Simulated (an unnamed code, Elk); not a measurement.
# Optical response of a layer of WSeS (model structure)

A sheet has no bulk dielectric constant, so the results for WSeS (model structure) are given per area. The cell was made here by substitution or stacking, whether or not such a phase is known. The cell is first relaxed with the unnamed code.

Calculated with Elk 11.2.3 (patched build); DFT, PBE, all-electron APW+lo, Dirac cores, scalar-relativistic bands, independent-particle optical response without local fields.

## 1. The structure

The cell holds 3 atoms: 1 W, 1 Se and 1 S. Cell: a = 3.295 Å, b = 3.295 Å, c = 30.277 Å, α = 90.0°, β = 90.0°, γ = 120.0°. The S of the upper face replaced by Se in a single layer of WS2. Vacuum lies along c. The height across the vacuum is the one that the program set for its solve, not the one typed.

## 2. Relaxation

The structure was built or cut out here, so it is relaxed before any spectrum is computed.

This step: DFT, PBE, plane-wave PAW, default files, scalar-relativistic, relaxation (unnamed code).

Input file input.yaml:

```yaml
crystal:
  lattice:
    - [3.2954032283, -2.9e-09, 0.0]
    - [-1.6477016117, 2.8539029129, 0.0]
    - [0.0, 0.0, 19.125]
  atoms:
    - { symbol: W, position: [0.0, 0.0, 0.5] }
    - { symbol: Se, position: [0.3333333333, 0.6666666667, 0.58466425] }
    - { symbol: S, position: [0.3333333333, 0.6666666667, 0.41533575] }
  periodic: [true, true, false]
kpoints:
  mp_grid: { grid: [8, 8, 1] }
scf:
  occupations: { method: fermi_dirac, width: 0.05 }
hamiltonian:
  xc: pbe
output:
  forces: true
  stress: true
relax:
  f_tol: 0.02
  max_steps: 50
  cell: {}
```

On the command line:

```console
dft run input.yaml --threads 4 --pin off --max-ram 8192MiB --backend cpu --events-out ev --progress --plain --runs-dir out
```

Numbers of over 12 decimals in the logs are rounded to 6 here.

The program printed:

```text
Warning: crystal.periodic: the lattice vector that does not repeat stood 0.000° off the slab's normal, 19.125 Å along it as the deck builds it. The run solves the slab on a vector along the normal, 30.277 Å long, with every atom where it was (on the deck's vector they left 15.89 Å outside them, and the widest stretch free of ions among them is 1.62 Å). A fractional position that the run reports is one of the run's ce [...]
crystal.periodic: the lattice vector that does not repeat stood 0.000° off the slab's normal, 19.125 Å along it as the deck builds it. The run solves the slab on a vector along the normal, 30.277 Å long, with every atom where it was (on the deck's vector they left 15.89 Å outside them, and the widest stretch free of ions among them is 1.62 Å). A fractional position that the run reports is one of the run's cell, which [...]
Engine: dft, aarch64-unknown-linux-gnu
Pseudopotentials: kind: paw
Pseudopotential: W, paw, valence charge 14, recommended cutoff 420 eV (normal), W.paw
Pseudopotential: Se, paw, valence charge 16, recommended cutoff 420 eV (normal), Se.paw
Pseudopotential: S, paw, valence charge 6, recommended cutoff 420 eV (normal), S.paw
Functional definition: PBE
  parameter kappa = 0.804
  parameter beta = 0.066725
  exchange = pbe_x(kappa = kappa, mu = beta*pi^2/3)
  correlation = pbe_c(beta = beta)
Crystal: 3 atoms, lattice volume = 284.746 Å³
Basis set: ecut = 420 eV, 5693 PW (Γ), exchange–correlation on 48×48×432 points (8 copies of the dense FFT grid, shifted against one another)
Bands: 22, of which v1, the nominal top of the filled ones, is band 18 counted from 1 (17 counted from 0)
Symmetry: 6 space group operations
Space group: P3m1 (ITA 156), of the structure as read, at distance tolerance 6.6e-5 Å
k-points: 10 of 64 (time reversal used)
Non-local potential: W, projectors of the file, l = 0: 3, l = 1: 2, l = 2: 2, l = 3: 1
Non-local potential: Se, projectors of the file, l = 0: 2, l = 1: 2, l = 2: 3, l = 3: 1
Non-local potential: S, projectors of the file, l = 0: 2, l = 1: 2, l = 2: 2
PAW form: soft (Blöchl's): semilocal exchange-correlation on the pseudo side does not see the compensation charge
PAW one-centre angular grid: W, 590 points (default); XC on 64 Gauss nodes
PAW one-centre angular grid: Se, 590 points (default); XC on 64 Gauss nodes
PAW one-centre angular grid: S, 110 points (default); XC on 64 Gauss nodes
Initial density: superposition of atomic densities (neutral atoms: chi_scale 0, normalization atom), corrected by the library's trained network
Initial wavefunctions: pseudopotential atomic-orbital guess
Functional: x = pbe(κ = 0.804, μ = 0.219515), c = pbe(β = 0.066725)
SCF iter   1: F=—  HF=-16757.893796 eV  |F-HF|=—  |Δ(HF+E_count)|=         —  Δρ=2.69e-3  dr2=1.28e-1  ethr=1.77e-3  ⟨swp⟩=13.5  Hψ=1673  notcnv=0
preconditioner: auto → Resta (q_TF=auto, 1.933 Å⁻¹)  ε∞=2.3  [insulator: Δε(μ)=1.826 eV  Ē_g=8.265 eV  σ=0.050 eV  W_gap=1.00  n_scr=18 (ndim 8)  ℏωp=9.3 eV  f_vac=0.768  D(μ)=0.00/eV (n_scr^D=0)  ε∞_Penn≈2.3  vacuum switching on, ρ_ref=5.0e-3 e/Å³]
SCF iter   2: F=—  HF=-16757.917469 eV  |F-HF|=—  |Δ(HF+E_count)|=   2.37e-2  Δρ=3.30e-3  dr2=2.99e-1  ethr=3.56e-4  ⟨swp⟩=4.2  Hψ=515  notcnv=0  recentre
SCF iter   3: F=—  HF=-16757.888460 eV  |F-HF|=—  |Δ(HF+E_count)|=   2.90e-2  Δρ=1.33e-3  dr2=4.00e-3  ethr=3.56e-4  ⟨swp⟩=3.1  Hψ=348  notcnv=0
SCF iter   4: F=—  HF=-16757.892529 eV  |F-HF|=—  |Δ(HF+E_count)|=   4.07e-3  Δρ=5.20e-4  dr2=2.10e-3  ethr=1.11e-5  ⟨swp⟩=3.3  Hψ=500  notcnv=0
SCF iter   5: F=—  HF=-16757.892285 eV  |F-HF|=—  |Δ(HF+E_count)|=   2.44e-4  Δρ=1.79e-4  dr2=3.66e-4  ethr=5.82e-6  ⟨swp⟩=2.9  Hψ=322  notcnv=0
SCF iter   6: F=—  HF=-16757.892242 eV  |F-HF|=—  |Δ(HF+E_count)|=   4.32e-5  Δρ=9.43e-5  dr2=3.05e-5  ethr=1.02e-6  ⟨swp⟩=3.2  Hψ=370  notcnv=0
SCF iter   7: F=—  HF=-16757.892198 eV  |F-HF|=—  |Δ(HF+E_count)|=   4.38e-5  Δρ=1.67e-5  dr2=3.36e-6  ethr=8.47e-8  ⟨swp⟩=3.6  Hψ=525  notcnv=0
SCF iter   8: F=-16757.892198 eV  HF=-16757.892198 eV  |F-HF|=1.69e-8  |Δ(HF+E_count)|=   1.46e-7  Δρ=3.67e-6  dr2=8.59e-8  ethr=2.78e-10  ⟨swp⟩=7.4  Hψ=1400  notcnv=0
SCF 1 converged in 8 iterations: F = -16757.892198 eV  dr2 = 8.59e-8
  greatest PAW one-centre occupation: 1.000 electrons in one spin orbital (limit 2), on the Se atom at site 1 (counted from 0), in its partial waves of l = 2
relax step   1: F+E_penalty+E_count = -16757.89219756 eV  Δ(F+E_penalty+E_count) = +0.000e0 eV  max|allowed force component| = 2.490e0 eV/Å  Δτ_max = 0.0000 Å  P = -1.885 N/m  Ω = 284.746 Å³  fix = [c, alpha, beta]  reactions: c -0.000 N/m  (8 SCF iters, dr2 threshold 1.00e-7 eV, accepted)
Crystal: 3 atoms, lattice volume = 275.508 Å³
Basis set: ecut = 420 eV, 5477 PW (Γ), exchange–correlation on 48×48×432 points (8 copies of the dense FFT grid, shifted against one another)
Initial density: handed on by an earlier stage of this run
Initial wavefunctions: those handed on with the density
iter 1 solved again at ethr=1.87e-4 eV; its pass at ethr=3.10e-3 eV (dr2=6.72e-2 eV) is discarded
SCF iter   1: F=—  HF=-16757.976527 eV  |F-HF|=—  |Δ(HF+E_count)|=         —  Δρ=3.35e-3  dr2=6.97e-2  ethr=1.87e-4  ⟨swp⟩=2.7  Hψ=1982  notcnv=0
preconditioner: auto → Resta (q_TF=auto, 1.944 Å⁻¹)  ε∞=2.3  [insulator: Δε(μ)=1.791 eV  Ē_g=8.419 eV  σ=0.050 eV  W_gap=1.00  n_scr=18 (ndim 8)  ℏωp=9.5 eV  f_vac=0.766  D(μ)=0.00/eV (n_scr^D=0)  ε∞_Penn≈2.3  vacuum switching on, ρ_ref=5.1e-3 e/Å³]
SCF iter   2: F=—  HF=-16757.982209 eV  |F-HF|=—  |Δ(HF+E_count)|=   5.68e-3  Δρ=2.72e-3  dr2=1.69e-1  ethr=1.87e-4  ⟨swp⟩=3.8  Hψ=413  notcnv=0  recentre
SCF iter   3: F=—  HF=-16757.969265 eV  |F-HF|=—  |Δ(HF+E_count)|=   1.29e-2  Δρ=1.94e-3  dr2=1.58e-2  ethr=1.87e-4  ⟨swp⟩=3.2  Hψ=376  notcnv=0
SCF iter   4: F=—  HF=-16757.967807 eV  |F-HF|=—  |Δ(HF+E_count)|=   1.46e-3  Δρ=4.39e-4  dr2=9.53e-4  ethr=4.38e-5  ⟨swp⟩=2.3  Hψ=363  notcnv=0
SCF iter   5: F=—  HF=-16757.967870 eV  |F-HF|=—  |Δ(HF+E_count)|=   6.33e-5  Δρ=2.02e-4  dr2=1.53e-4  ethr=2.65e-6  ⟨swp⟩=3.1  Hψ=409  notcnv=0
SCF iter   6: F=—  HF=-16757.967881 eV  |F-HF|=—  |Δ(HF+E_count)|=   1.08e-5  Δρ=7.36e-5  dr2=5.69e-5  ethr=4.26e-7  ⟨swp⟩=3.2  Hψ=387  notcnv=0
SCF iter   7: F=—  HF=-16757.967878 eV  |F-HF|=—  |Δ(HF+E_count)|=   3.29e-6  Δρ=2.10e-5  dr2=1.18e-6  ethr=1.58e-7  ⟨swp⟩=2.6  Hψ=311  notcnv=0
SCF iter   8: F=-16757.967879 eV  HF=-16757.967878 eV  |F-HF|=9.84e-8  |Δ(HF+E_count)|=   5.66e-7  Δρ=7.22e-6  dr2=1.03e-7  ethr=8.33e-10  ⟨swp⟩=8.7  Hψ=1176  notcnv=0
SCF 2 converged in 8 iterations: F = -16757.967879 eV  dr2 = 1.03e-7
relax step   2: F+E_penalty+E_count = -16757.96787855 eV  Δ(F+E_penalty+E_count) = -7.568e-2 eV  max|allowed force component| = 1.649e0 eV/Å  Δτ_max = 0.0975 Å  P = +0.427 N/m  Ω = 275.508 Å³  energy of the carried Pulay correction = +3.131e-4 eV  fix = [c, alpha, beta]  reactions: c +0.000 N/m  (8 SCF iters, dr2 threshold 3.00e-7 eV, accepted)
Crystal: 3 atoms, lattice volume = 277.999 Å³
Basis set: ecut = 420 eV, 5537 PW (Γ), exchange–correlation on 48×48×432 points (8 copies of the dense FFT grid, shifted against one another)
iter 1 solved again at ethr=2.59e-5 eV; its pass at ethr=3.10e-3 eV (dr2=9.34e-3 eV) is discarded
SCF iter   1: F=—  HF=-16758.018971 eV  |F-HF|=—  |Δ(HF+E_count)|=         —  Δρ=1.34e-3  dr2=8.61e-3  ethr=2.59e-5  ⟨swp⟩=3.3  Hψ=1862  notcnv=0
preconditioner: auto → Resta (q_TF=auto, 1.941 Å⁻¹)  ε∞=2.3  [insulator: Δε(μ)=1.987 eV  Ē_g=8.400 eV  σ=0.050 eV  W_gap=1.00  n_scr=18 (ndim 8)  ℏωp=9.4 eV  f_vac=0.768  D(μ)=0.00/eV (n_scr^D=0)  ε∞_Penn≈2.3  vacuum switching on, ρ_ref=5.1e-3 e/Å³]
SCF iter   2: F=—  HF=-16758.019346 eV  |F-HF|=—  |Δ(HF+E_count)|=   3.75e-4  Δρ=8.82e-4  dr2=1.75e-2  ethr=2.39e-5  ⟨swp⟩=2.7  Hψ=354  notcnv=0
SCF iter   3: F=—  HF=-16758.017912 eV  |F-HF|=—  |Δ(HF+E_count)|=   1.43e-3  Δρ=5.59e-4  dr2=1.11e-3  ethr=2.39e-5  ⟨swp⟩=2.8  Hψ=337  notcnv=0
SCF iter   4: F=—  HF=-16758.017850 eV  |F-HF|=—  |Δ(HF+E_count)|=   6.23e-5  Δρ=1.58e-4  dr2=6.92e-5  ethr=3.09e-6  ⟨swp⟩=3.2  Hψ=365  notcnv=0
SCF iter   5: F=—  HF=-16758.017848 eV  |F-HF|=—  |Δ(HF+E_count)|=   2.54e-6  Δρ=3.05e-5  dr2=3.48e-6  ethr=1.92e-7  ⟨swp⟩=3.1  Hψ=420  notcnv=0
SCF iter   6: F=—  HF=-16758.017848 eV  |F-HF|=—  |Δ(HF+E_count)|=   8.36e-7  Δρ=1.63e-5  dr2=1.93e-6  ethr=9.67e-9  ⟨swp⟩=3.4  Hψ=441  notcnv=0
SCF iter   7: F=-16758.017848 eV  HF=-16758.017848 eV  |F-HF|=1.42e-7  |Δ(HF+E_count)|=   1.26e-7  Δρ=7.04e-6  dr2=2.87e-7  ethr=8.33e-10  ⟨swp⟩=6.0  Hψ=1194  notcnv=0
SCF 3 converged in 7 iterations: F = -16758.017848 eV  dr2 = 2.87e-7
relax step   3: F+E_penalty+E_count = -16758.01784821 eV  Δ(F+E_penalty+E_count) = -4.997e-2 eV  max|allowed force component| = 8.784e-2 eV/Å  Δτ_max = 0.0387 Å  P = -0.349 N/m  Ω = 277.999 Å³  energy of the carried Pulay correction = +2.277e-4 eV  fix = [c, alpha, beta]  reactions: c -0.000 N/m  (7 SCF iters, dr2 threshold 3.00e-7 eV, accepted)
[...]
relax step   4: F+E_penalty+E_count = -16758.01828638 eV  Δ(F+E_penalty+E_count) = -4.382e-4 eV  max|allowed force component| = 4.511e-2 eV/Å  Δτ_max = 0.0063 Å  P = +0.073 N/m  Ω = 277.468 Å³  energy of the carried Pulay correction = +2.458e-4 eV  fix = [c, alpha, beta]  reactions: c +0.000 N/m  (6 SCF iters, dr2 threshold 3.00e-7 eV, accepted)
[...]
relax step   5: F+E_penalty+E_count = -16758.01839921 eV  Δ(F+E_penalty+E_count) = -1.128e-4 eV  max|allowed force component| = 4.818e-3 eV/Å  Δτ_max = 0.0031 Å  P = +0.028 N/m  Ω = 277.281 Å³  energy of the carried Pulay correction = +2.522e-4 eV  fix = [c, alpha, beta]  reactions: c +0.000 N/m  (6 SCF iters, dr2 threshold 1.27e-7 eV, accepted)
Initial wavefunctions: pseudopotential atomic-orbital guess (no wavefunctions were taken with the density)
iter 1 solved again at ethr=1.28e-7 eV; its pass at ethr=3.10e-3 eV (dr2=4.60e-5 eV) is discarded
SCF iter   1: F=—  HF=-16758.018158 eV  |F-HF|=—  |Δ(HF+E_count)|=         —  Δρ=1.93e-5  dr2=1.61e-7  ethr=1.28e-7  ⟨swp⟩=6.4  Hψ=2773  notcnv=0
preconditioner: auto → Resta (q_TF=auto, 1.941 Å⁻¹)  ε∞=2.3  [insulator: Δε(μ)=1.992 eV  Ē_g=8.431 eV  σ=0.050 eV  W_gap=1.00  n_scr=18 (ndim 8)  ℏωp=9.5 eV  f_vac=0.767  D(μ)=0.00/eV (n_scr^D=0)  ε∞_Penn≈2.3  vacuum switching on, ρ_ref=5.2e-3 e/Å³]
SCF iter   2: F=—  HF=-16758.018144 eV  |F-HF|=—  |Δ(HF+E_count)|=   1.44e-5  Δρ=9.91e-6  dr2=4.23e-8  ethr=4.47e-10  ⟨swp⟩=5.1  Hψ=680  notcnv=0
SCF iter   3: F=—  HF=-16758.018144 eV  |F-HF|=—  |Δ(HF+E_count)|=   3.37e-8  Δρ=1.91e-6  dr2=6.32e-8  ethr=1.17e-10  ⟨swp⟩=2.9  Hψ=436  notcnv=0
SCF iter   4: F=—  HF=-16758.018144 eV  |F-HF|=—  |Δ(HF+E_count)|=   4.31e-9  Δρ=1.08e-6  dr2=9.62e-9  ethr=1.17e-10  ⟨swp⟩=2.9  Hψ=322  notcnv=0
SCF iter   5: F=—  HF=-16758.018144 eV  |F-HF|=—  |Δ(HF+E_count)|=  1.06e-10  Δρ=3.69e-7  dr2=4.16e-10  ethr=2.67e-11  ⟨swp⟩=2.7  Hψ=327  notcnv=0
SCF iter   6: F=—  HF=-16758.018144 eV  |F-HF|=—  |Δ(HF+E_count)|=  4.62e-10  Δρ=1.63e-7  dr2=1.16e-10  ethr=1.16e-12  ⟨swp⟩=3.5  Hψ=412  notcnv=0
SCF iter   7: F=-16758.018144 eV  HF=-16758.018144 eV  |F-HF|=1.96e-10  |Δ(HF+E_count)|=  3.35e-10  Δρ=2.85e-8  dr2=2.56e-12  ethr=1.00e-12  ⟨swp⟩=9.7  Hψ=1546  notcnv=0
SCF 6 converged in 7 iterations: F = -16758.018144 eV  dr2 = 2.56e-12
relax step   6: F+E_penalty+E_count = -16758.01814405 eV  Δ(F+E_penalty+E_count) = +2.552e-4 eV  max|allowed force component| = 4.699e-3 eV/Å  Δτ_max = 0.0000 Å  P = +0.028 N/m  Ω = 277.281 Å³  fix = [c, alpha, beta]  reactions: c +0.000 N/m  stress off target by 2.80e-2 N/m on what of the cell is left free  SCF on the basis re-selected at this cell (its energy is not comparable with the rows above)  (7 SCF iters)
basis re-selected at this cell: Δ(F+E_penalty+E_count) = +2.552e-4 eV, ΔP = +0.000 N/m vs the last step (what re-selecting the basis moved, of the pressure what is left beyond the Pulay correction that the steps carried, after the strain that the cell walked since its last selection, with what the two solves' SCF thresholds leave and, on support functions, any second-order correction that the steps lacked; it is no m [...]
SCF converged after 7 iterations
Free energy (F): -16758.018144 eV
Harris-Foulkes:  -16758.018144 eV  (|F-HF|=1.96e-10)
Internal energy: -16758.018144 eV  (E = F + TS)
E sigma→0 (E₀):  -16758.018144 eV
Fermi energy:    -4.541011 eV
--- Per-component energies (eV) ---
  E_band       = -1142.290835
  E_kinetic    = 676.324109
  E_local      = -81056.685168  (includes V_loc(G=0)·N_el)
  E_nonlocal   = -566.418834
  E_hartree    = 40070.426129
  E_xc         = -468.650974
  E_vxc        = -424.954274  (∫ρ·V_xc dr)
  E_paw        = -11074.239669  (= ΣΔE_a)
  E_vpaw       = 88.591975  (= ΣTr[D̂ρ^β])
  E_aug_tail   = -0.000670  (compensation charges beyond the density's cutoff)
  E_ewald      = 35661.226933
  E_smearing   = -0.000000  (= −TS)
  E_closure    = 0.000000  (closes the sum)
  Σ components = -16758.018144   (vs F -16758.018144, Δ=0.00e0)
--- Forces (eV/Å), atoms counted from 1 ---
  atom   1  W     -0.00000000     0.00000000    -0.00347107
  atom   2  Se     0.00000000    -0.00000000    -0.00122849
  atom   3  S      0.00000000     0.00000000     0.00469919
  max |Σ_I F_I| component: 3.76e-7 eV/Å
--- 2D stress c σ (N/m, compression-positive) ---
        0.028016      -0.000000      -0.000000
       -0.000000       0.028016       0.000000
       -0.000000       0.000000       0.000000
  P = ½ c Tr σ = 0.0280 N/m
--- Relaxed structure (5 steps of the walk, 5 accepted, 1 SCFs on fresh bases) ---
  F+E_penalty+E_count = -16758.01814405 eV   max|allowed force component| = 4.699e-3 eV/Å   (the final SCF, on the basis selected at the relaxed cell)
  cell:  # Å, volume = 277.2810 Å³
    - [3.251919, -2.8267095678024446e-9, 0]
    - [-1.625959, 2.816244, 0]
    - [0, 0, 30.276815125]
  atoms:
    - { symbol: W, position: [-1.4171111916742742e-18, -3.8702515140108435e-17, 0.313901] }
    - { symbol: Se, position: [0.333333, 0.666667, 0.370481] }
    - { symbol: S, position: [0.333333, 0.666667, 0.263124] }
```

The job ended after 8 s (4 threads of Arm Neoverse V2, shared host; peak memory 0.55 GiB; 29 s of CPU time).

With the open boundary the program solves in a cell lengthened to 30.3 Å along the normal; volumes below are of that cell.

The steps of the relaxation:

```
step  energy less that of the first step (eV)  largest force component (eV/Å)  volume (Å³)
   1                                   0.0000                          2.4901       284.75
   2                                  -0.0757                          1.6489       275.51
   3                                  -0.1256                          0.0878       278.00
   4                                  -0.1261                          0.0451       277.47
   5                                  -0.1262                          0.0048       277.28
  6*                                  -0.1259                          0.0047       277.28
```

Relaxation steps marked * repeat the geometry before them on a plane-wave basis chosen anew for their cell, so energy and pressure can jump there.

Forces are held to the 6 operations that the run works with; a distortion that breaks them can't arise in this run.

```
cell as run  before  after  change
      a (Å)   3.295  3.252  -1.3 %
      b (Å)   3.295  3.252  -1.3 %
```

The atoms that moved most (Å, along periodic axes as changes of fractional coordinates times the final cell, across vacuum about the mean position):

```
atom     dx     dy      dz  length
  W1  0.000  0.000  -0.059   0.059
 Se2  0.000  0.000   0.035   0.035
  S3  0.000  0.000   0.023   0.023
```

The relaxed structure:

```
W Se S
1.0
     3.25192    0.00000    0.00000
    -1.62596    2.81624    0.00000
     0.00000    0.00000   30.27682
W Se S
1 1 1
Cartesian
  0.0000 0.0000 9.5039
  0.0000 1.8775 11.2170
  0.0000 1.8775 7.9666
```

The relaxation ends with a largest force component of 0.0047 eV/Å.

(Part 1 of 2 ends here.)

[Machine, clock and banner lines and Python warnings are left out of the logs.]

[Logs are printed without paths, hosts, clocks, repeated set-up lines and the standing remarks that a program may print on its own settings, such as how far it seeks lower states.]

[Hosts, paths, dates, database ids (printed as entryN), source tags and the programs' standing remarks are cut or masked in the printed files.]
